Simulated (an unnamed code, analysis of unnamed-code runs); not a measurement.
# A hop of H in MgH2 (P4_2/mnm): barrier against cell size

How far must a hopping H in MgH2 (P4_2/mnm) stand from its periodic copies before the barrier settles? The case: V_H hop (2.7 Å), charge +1; the series starts with a cell of 72 host atoms with 1 H taken out.

Method: plane-wave PAW DFT, PBEsol; nudged elastic band between two relaxed defect structures at fixed charge in a uniform background, in the unnamed code.

### Step 1. The structure

The cell holds 71 atoms: 24 Mg and 47 H. Cell: a = 8.954 Å, b = 8.954 Å, c = 9.023 Å, α = 90.0°, β = 90.0°, γ = 90.0°. It derives from MgH2 (space group P4_2/mnm). Nearest the centre at fractional (0.375, 0.723, 0.583): H32 at 1.27 Å, Mg25 at 1.58 Å, H34 at 2.15 Å, H27 at 2.43 Å, Mg30 at 2.50 Å, H33 at 2.52 Å, H70 at 2.58 Å, Mg67 at 2.67 Å. The cell carries charge +1.

The cell's shortest repeat is 9.0 Å.

### Step 2. The band in the smallest cell

In each cell both ends are relaxed first and a climbing-image band joins them. Strain fields of neighbouring copies, and their charges if any, can act otherwise on the top of the path than on its ends, so the barrier may drift with size.

The input, qp1_c72k1s.neb/input.yaml:

```yaml
crystal:
  lattice:
    - [8.95437022, 0.0, 0.0]
    - [0.0, 8.95437022, 0.0]
    - [0.0, 0.0, 9.02322147]
  atoms:
    - { symbol: Mg, position: [0.24835257, 0.250741, 0.166188] }
    - { symbol: Mg, position: [0.00670338, -0.00660651, -4.344e-05] }
    - { symbol: H, position: [0.34679277, 0.34880095, 9.042e-05] }
    - { symbol: H, position: [0.40024285, 0.09769541, 0.16782142] }
    - { symbol: H, position: [0.15269866, 0.15060029, -0.00017675] }
    - { symbol: H, position: [0.09798888, 0.40432551, 0.16795685] }
    - { symbol: Mg, position: [0.24643229, 0.25038297, 0.49984408] }
    - { symbol: Mg, position: [-0.00543715, 0.0054381, 0.3308046] }
    - { symbol: H, position: [0.34616961, 0.3569529, 0.33623561] }
    - { symbol: H, position: [0.3991632, 0.09835278, 0.49982431] }
    - { symbol: H, position: [0.15102448, 0.15387255, 0.33278029] }
    - { symbol: H, position: [0.09131555, 0.39896714, 0.49981885] }
    - { symbol: Mg, position: [0.24856747, 0.25091054, 0.83370709] }
    - { symbol: Mg, position: [-0.00535167, 0.00552782, 0.66908127] }
    - { symbol: H, position: [0.34576456, 0.35775265, 0.66342139] }
    - { symbol: H, position: [0.40032125, 0.09796855, 0.83198607] }
    - { symbol: H, position: [0.15164993, 0.153475, 0.66702708] }
    - { symbol: H, position: [0.09834678, 0.40438123, 0.83220195] }
    - { symbol: Mg, position: [0.25404207, 0.74620825, 0.16830035] }
    - { symbol: Mg, position: [-0.00026437, 0.50171347, 7.7e-05] }
    - { symbol: H, position: [0.34943748, 0.8444297, -3.013e-05] }
    - { symbol: H, position: [0.40636236, 0.59427312, 0.17064835] }
    - { symbol: H, position: [0.15582759, 0.65057921, -8.444e-05] }
    - { symbol: H, position: [0.10117598, 0.89922237, 0.17231028] }
    - { symbol: Mg, position: [0.2282101, 0.77201761, 0.49995311] }
    - { symbol: Mg, position: [-0.0011327, 0.50044753, 0.33362833] }
    - { symbol: H, position: [0.35385917, 0.83960027, 0.34140969] }
    - { symbol: H, position: [0.16069695, 0.64636394, 0.34087893] }
    - { symbol: H, position: [0.08581463, 0.91391804, 0.49994122] }
    - { symbol: Mg, position: [0.25391657, 0.74608831, 0.8315592] }
    - { symbol: Mg, position: [-0.00095312, 0.50018846, 0.66635171] }
    - { symbol: H, position: [0.35359125, 0.83979323, 0.65909368] }
    - { symbol: H, position: [0.40594921, 0.59387462, 0.82925373] }
    - { symbol: H, position: [0.16087521, 0.64605129, 0.65841358] }
    - { symbol: H, position: [0.10071918, 0.89878773, 0.82759189] }
    - { symbol: Mg, position: [0.75427796, 0.2455926, 0.16383648] }
    - { symbol: Mg, position: [0.49841336, 0.00041041, -0.00015088] }
    - { symbol: H, position: [0.85161629, 0.34617006, 0.00036757] }
    - { symbol: H, position: [0.90415248, 0.0959471, 0.16326245] }
    - { symbol: H, position: [0.65407516, 0.14842794, -0.00025622] }
    - { symbol: H, position: [0.60355972, 0.39634454, 0.15278279] }
    - { symbol: Mg, position: [0.75053363, 0.2497046, 0.50004533] }
    - { symbol: Mg, position: [0.49996558, 0.00116279, 0.33357747] }
    - { symbol: H, position: [0.83986517, 0.35321122, 0.33304348] }
    - { symbol: H, position: [0.89977374, 0.10056831, 0.4999624] }
    - { symbol: H, position: [0.64801105, 0.15896312, 0.33281] }
    - { symbol: H, position: [0.59122477, 0.40876059, 0.49995116] }
    - { symbol: Mg, position: [0.75455709, 0.24585819, 0.83628506] }
    - { symbol: Mg, position: [0.49975995, 0.00136347, 0.66629573] }
    - { symbol: H, position: [0.84110342, 0.35227834, 0.66729496] }
    - { symbol: H, position: [0.90435521, 0.09613255, 0.83667276] }
    - { symbol: H, position: [0.64713031, 0.16021465, 0.66699306] }
    - { symbol: H, position: [0.60367968, 0.39646622, 0.84713085] }
    - { symbol: Mg, position: [0.74918116, 0.75155773, 0.16623572] }
    - { symbol: Mg, position: [0.49653091, 0.50355067, -5.575e-05] }
    - { symbol: H, position: [0.84938134, 0.84751761, 0.00013538] }
    - { symbol: H, position: [0.90233278, 0.59999795, 0.16793841] }
    - { symbol: H, position: [0.6514062, 0.65318293, -0.00015163] }
    - { symbol: H, position: [0.59570263, 0.90178611, 0.16773047] }
    - { symbol: Mg, position: [0.74967815, 0.75365002, 0.50012174] }
    - { symbol: Mg, position: [0.5187111, 0.48126283, 0.31715403] }
    - { symbol: H, position: [0.84643073, 0.84859218, 0.33290501] }
    - { symbol: H, position: [0.90194122, 0.60110827, 0.50010188] }
    - { symbol: H, position: [0.64234006, 0.65428641, 0.33656077] }
    - { symbol: H, position: [0.60099897, 0.90868792, 0.5001078] }
    - { symbol: Mg, position: [0.74936877, 0.75177952, 0.83377235] }
    - { symbol: Mg, position: [0.51880543, 0.48136321, 0.68272518] }
    - { symbol: H, position: [0.84600519, 0.8492723, 0.66717928] }
    - { symbol: H, position: [0.90257918, 0.60003076, 0.83209087] }
    - { symbol: H, position: [0.64323606, 0.65383719, 0.66372406] }
    - { symbol: H, position: [0.59578849, 0.90216454, 0.83197549] }
total_charge: 1
basis:
  ecutwfc: 420
  xc_grid: 2
hamiltonian:
  xc: pbesol
kpoints:
  mp_grid: { grid: [1, 1, 1], shift: [0.25, 0.25, 0.25] }
scf:
  occupations: { method: fixed }
  max_iter: 150
output:
  forces: true
neb:
  images: 3
  f_tol: 0.04
  climbing: true
  initial_path: idpp
  max_iterations: 45
  order_check: false
  final_atoms:
    - { symbol: Mg, position: [0.25078506, 0.25050895, 0.16655094] }
    - { symbol: Mg, position: [0.00022474, 0.00172318, 0.00027238] }
[... 22 atom lines left out ...]
    - { symbol: Mg, position: [0.23036704, 0.7311227, 0.48379665] }
[... 1 atom line left out ...]
    - { symbol: H, position: [0.34313513, 0.8440974, 0.33731931] }
    - { symbol: H, position: [0.14588772, 0.64638785, 0.31907663] }
    - { symbol: H, position: [0.10666467, 0.9041354, 0.50287791] }
    - { symbol: Mg, position: [0.23016066, 0.73128214, 0.84895771] }
[... 1 atom line left out ...]
    - { symbol: H, position: [0.40340314, 0.60749866, 0.50284597] }
    - { symbol: H, position: [0.40362521, 0.60820539, 0.82956605] }
    - { symbol: H, position: [0.15743583, 0.65808044, 0.66638572] }
[... 14 atom lines left out ...]
    - { symbol: Mg, position: [0.52077532, 0.02166955, 0.66665373] }
[... 15 atom lines left out ...]
    - { symbol: H, position: [0.5884016, 0.89601044, 0.50772398] }
[... 1 atom line left out ...]
    - { symbol: Mg, position: [0.502964, 0.50084793, 0.6663915] }
[... 2 atom lines left out ...]
    - { symbol: H, position: [0.65786412, 0.6495207, 0.66631058] }
    - { symbol: H, position: [0.58901293, 0.89664922, 0.8257278] }
```

The run is started by

```
$ dft run input.yaml --threads 32 --pin off --max-ram 84787MiB --backend cuda --events-out ev --progress --plain --runs-dir out --max-vram 78GiB
```

Numbers of over 12 decimals in the logs are rounded to 6 here.

The log of the run:

```text
[... repeated set-up lines and file paths are left out, and long positions are rounded to six places ...]
Warning: neb: disabling space-group detection — the band's intermediate images generally break the endpoint symmetry, so the full k-mesh is solved, and no spatial operation symmetrises the density, except that a semilocal band can use its path's symmetry [...]
Engine: dft, aarch64-unknown-linux-gnu
Pseudopotentials: kind: paw
Pseudopotential: Mg, paw, valence charge 10, recommended cutoff 420 eV (normal), Mg.paw
Pseudopotential: H, paw, valence charge 1, recommended cutoff 420 eV (normal), H.paw
Functional definition: PBEsol
  exchange = pbesol_x
  correlation = pbesol_c
parallel-image band execution: 3 concurrent image workers
NEB image 0
[...]
Crystal: 71 atoms, lattice volume = 723.489 Å³
Basis set: ecut = 420 eV, 14111 PW (Γ), exchange–correlation on 120×120×128 points (8 copies of the dense FFT grid, shifted against one another)
Bands: 214, of which v1, the nominal top of the filled ones, is band 143 counted from 1 (142 counted from 0)
Symmetry: 1 space group operations
k-points: 1
Non-local potential: Mg, projectors of the file, l = 0: 3, l = 1: 2, l = 2: 1
Non-local potential: H, projectors of the file, l = 0: 2, l = 1: 1
PAW form: soft (Blöchl's): semilocal exchange-correlation on the pseudo side does not see the compensation charge
PAW frozen core: Mg, regenerated for the run's functional, and the local potential with it (the file was generated under x = pbe(κ = 0.804, μ = 0.219515), c = pbe(β = 0.066725))
PAW one-centre angular grid: Mg, 110 points (default); XC on 64 Gauss nodes
PAW one-centre angular grid: H, 110 points (default); XC on 64 Gauss nodes
Initial density: superposition of atomic densities (neutral atoms scaled as one to the charged cell's electrons: chi_scale 0, normalization atom), corrected by the library's trained network
Initial wavefunctions: pseudopotential atomic-orbital guess
[...]
Functional: x = pbesol(κ = 0.804, μ = 0.123457), c = pbesol(β = 0.046)
SCF iter   1: F=—  HF=-46641.361930 eV  |F-HF|=—  |Δ(HF+E_count)|=         —  Δρ=1.04e-2  dr2=6.43e-1  ethr=1.77e-3  ⟨swp⟩=6.0  Hψ=605  notcnv=0  defer=68
preconditioner: auto → Resta (q_TF=auto, 2.337 Å⁻¹)  ε∞=2.6  [insulator: Δε(μ)=3.230 eV  Ē_g=10.499 eV  n_scr=170 (ndim 8)  ℏωp=13.4 eV  f_vac=0.002  ε∞_Penn≈2.6]
SCF iter   2: F=—  HF=-46641.139874 eV  |F-HF|=—  |Δ(HF+E_count)|=   2.22e-1  Δρ=4.59e-3  dr2=1.47e-1  ethr=2.25e-4  ⟨swp⟩=2.0  Hψ=224  notcnv=0  defer=69
[...]
SCF iter   7: F=-46641.078304 eV  HF=-46641.078304 eV  |F-HF|=2.50e-9  |Δ(HF+E_count)|=   5.78e-7  Δρ=1.12e-6  dr2=1.58e-8  ethr=3.50e-11  ⟨swp⟩=5.0  Hψ=571  notcnv=0
SCF 1 converged in 7 iterations: F = -46641.078304 eV  dr2 = 1.58e-8
[...]
NSCF: frozen V_eff on 1 k-points
NEB image 4
[...]
SCF 2 converged in 7 iterations: F = -46641.068026 eV  dr2 = 1.55e-8
[...]
NSCF: frozen V_eff on 1 k-points
NEB end point (image 0): max|allowed force component| = 7.664e-3 eV/Å (the criterion of neb.relax_end_points is 1.000e-2)
NEB end point (image 4): max|allowed force component| = 5.499e-3 eV/Å (the criterion of neb.relax_end_points is 1.000e-2)
NEB image 1
[...]
SCF 3 converged in 7 iterations: F = -46640.710197 eV  dr2 = 1.37e-8
NEB image 2
[...]
SCF 4 converged in 7 iterations: F = -46640.369877 eV  dr2 = 9.22e-9
NEB image 3
[...]
SCF 5 converged in 7 iterations: F = -46640.656613 eV  dr2 = 1.16e-8
NEB iter   1: max|band force component| = 6.247e-1 eV/Å  barrier→ = 0.7084 eV  barrier← = 0.6981 eV  Δτ_max = 0.2000 Å  (35 SCF iters)
NEB image 1
[...]
SCF 6 converged in 7 iterations: F = -46640.839761 eV  dr2 = 6.15e-9
NEB image 2
[...]
SCF 7 converged in 6 iterations: F = -46640.583281 eV  dr2 = 9.40e-8
NEB image 3
[...]
SCF 8 converged in 7 iterations: F = -46640.808038 eV  dr2 = 6.23e-9
[...]
SCF 17 converged in 5 iterations: F = -46640.848304 eV  dr2 = 8.15e-9
[...]
SCF 18 converged in 5 iterations: F = -46640.902218 eV  dr2 = 6.45e-9
[...]
SCF 19 converged in 5 iterations: F = -46640.708745 eV  dr2 = 9.98e-9
[...]
SCF 20 converged in 5 iterations: F = -46640.855521 eV  dr2 = 2.42e-9
[...]
SCF converged after 5 iterations
[...]
- { symbol: H, position: [0.343405, 0.365855, 0.663322] }
    - { symbol: H, position: [0.396998, 0.090252, 0.822951] }
    - { symbol: H, position: [0.150351, 0.160523, 0.666762] }
    - { symbol: H, position: [0.098199, 0.405436, 0.834840] }
    - { symbol: Mg, position: [0.253481, 0.747746, 0.166224] }
    - { symbol: Mg, position: [-0.005210, 0.495522, 0.002937] }
    - { symbol: H, position: [0.344000, 0.841302, -0.004850] }
    - { symbol: H, position: [0.406557, 0.594375, 0.167990] }
    - { symbol: H, position: [0.145669, 0.647769, 0.008825] }
    - { symbol: H, position: [0.099011, 0.899969, 0.168775] }
    - { symbol: Mg, position: [0.226277, 0.749918, 0.492718] }
    - { symbol: Mg, position: [-0.004129, 0.495251, 0.332571] }
[...]
- { symbol: Mg, position: [0.236314, 0.728790, 0.839688] }
    - { symbol: Mg, position: [-0.004995, 0.497345, 0.667124] }
[...]
- { symbol: Mg, position: [0.747179, 0.239596, 0.164413] }
    - { symbol: Mg, position: [0.493475, -0.003867, -0.003593] }
[...]
- { symbol: Mg, position: [0.754140, 0.752687, 0.500954] }
    - { symbol: Mg, position: [0.515890, 0.489145, 0.320340] }
[...]
- { symbol: Mg, position: [0.755382, 0.750647, 0.834890] }
    - { symbol: Mg, position: [0.499299, 0.518856, 0.674616] }
    - { symbol: H, position: [0.853361, 0.850465, 0.667987] }
    - { symbol: H, position: [0.903637, 0.597141, 0.835829] }
    - { symbol: H, position: [0.663601, 0.652525, 0.668525] }
    - { symbol: H, position: [0.590523, 0.893476, 0.826703] }
```

Elapsed: 6 s, on 1 × NVIDIA GB200 with 32 threads of Arm Neoverse V2, shared host; peak memory 1.4 GiB.

The path, image by image:

```csv
image,path (Å),energy (eV),"H32: x, y, z (Å)"
0,0.000,0.0000,"3.166, 7.520, 5.947"
1,0.797,0.1761,"3.439, 7.004, 5.745"
2,1.595,0.3696,"3.601, 6.415, 5.412"
3,2.347,0.2228,"3.683, 5.937, 4.922"
4,3.099,0.0103,"3.612, 5.440, 4.537"
```

### Step 3. The series

The other cells are run alike, on 1 × NVIDIA GB200 with 32 threads of Arm Neoverse V2, shared host.

```csv
host atoms,shortest repeat (Å),k-points,forward (eV),backward (eV),hop length (Å),iterations,time of the band,peak memory (GiB)
72,8.9,"one point at (¼, ¼, ¼)",0.370,0.359,2.55,6,6 s,1.4
96,10.8,"one point at (¼, ¼, ¼)",0.336,0.342,2.54,6,10 s,1.9
216,12.7,"one point at (¼, ¼, ¼)",0.337,0.365,2.54,6,17 s,3.3
```

Energies along each band (eV from the start):

```csv
host atoms,k-points,energies
72,"one point at (¼, ¼, ¼)","0.000, 0.176, 0.370, 0.223, 0.010"
96,"one point at (¼, ¼, ¼)","0.000, 0.162, 0.336, 0.192, -0.006"
216,"one point at (¼, ¼, ¼)","0.000, 0.162, 0.337, 0.185, -0.029"
```

### Step 4. Summary of results

```json
{"barrier, 72 atoms, one point at (¼, ¼, ¼)": "0.370 eV", "barrier, 96 atoms, one point at (¼, ¼, ¼)": "0.336 eV", "barrier, 216 atoms, one point at (¼, ¼, ¼)": "0.337 eV"}
```

What this shows: The largest cell gives a barrier of 0.34 eV and the first set-up 0.37 eV; over the series the values spread by 0.03 eV. The last two differ by 0.000 eV, but the values don't run one way, so that doesn't show that the series has settled. From 72 atoms on it stays within 0.05 eV of the last value, at 35 % of the last band's time. One k-point samples cells of unlike shape differently, so the spread mixes size with sampling. The time of one iteration grows about as the number of atoms to the power 0.9, on shared hosts. No image-charge correction is applied. The order of the top as a saddle was not checked for all atoms, so a bent path could be lower. What this leaves open: one k-point off the zone centre stands for the whole zone.

[Logs are printed without paths, hosts, clocks, repeated set-up lines and the standing remarks that a program may print on its own settings, such as how far it seeks lower states.]

[Hosts, paths, dates, database ids (printed as entryN), source tags and the programs' standing remarks are cut or masked in the printed files.]
